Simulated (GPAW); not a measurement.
Planning a run of GPAW 26.7.0 on BaTiO3 (P4mm). The input:

```python
import json
import numpy as np
from gpaw.mpi import world
from gpaw.response.g0w0 import G0W0

gw = G0W0('full.gpw',
    filename='gw',
    kpts=[0, 17],
    bands=(18, 22),
    ecut=90,
    nbands=124,
    integrate_gamma='WS',
    ppa=True)
gw.calculate()
res = {mode: {k: v for k, v in r.items() if k != 'sigma_eskwn'}
       for mode, r in gw.all_results.items()}

if world.rank == 0:
    with open('result.json', 'w') as f:
        json.dump(res, f, default=lambda x: x.tolist())
```

The database entry behind the starting cell differs from later determinations by our own check (c/a about 0.6 % short), so it need not match the best structure at ambient conditions.

```sh
mpirun -n 4 gpaw python run.py
```

The stored states that it reads are on a 4×4×4 mesh. Symmetry: P4mm, No. 99, tetragonal system. The conventional cell has a = 4.000 Å, b = 4.000 Å, c = 4.018 Å, α = 90.00°, β = 90.00°, γ = 90.00°. Nearest to Ba lie 12 O at 2.79 to 2.88 Å. Nearest to Ti lie 6 O at 1.89 to 2.13 Å. Nearest to O lie 2 Ti at 1.89 to 2.13 Å and 4 Ba at 2.83 Å. Nearest to O lie 2 Ti at 2.00 Å and 4 Ba at 2.79 to 2.88 Å. Farther neighbours and most contacts between anions are not listed.

Question: Estimate wall time and host memory on 4 MPI ranks of Intel Xeon Platinum 8259CL at 2.50GHz (Skylake/Cascade Lake), shared host.

It took 3.1 min; on shared hardware allow 93 s to 6.2 min. Peak host memory was 2.2 GiB.

The screening grows as filled bands × empty bands × pairs of k points, times the square of the screening basis for the matrix.

[Paths, hosts, dates, memory and timing lines, banners, echoed tables and standing remarks are left out of the program output.]

[Logs are printed without paths, hosts, clocks, repeated set-up lines and the standing remarks that a program may print on its own settings, such as how far it seeks lower states.]

[Runs of the session that timed out or met a known fault of the program may be left out.]

[Hosts, paths, dates, database ids (printed as entryN), source tags and the programs' standing remarks are cut or masked in the printed files.]
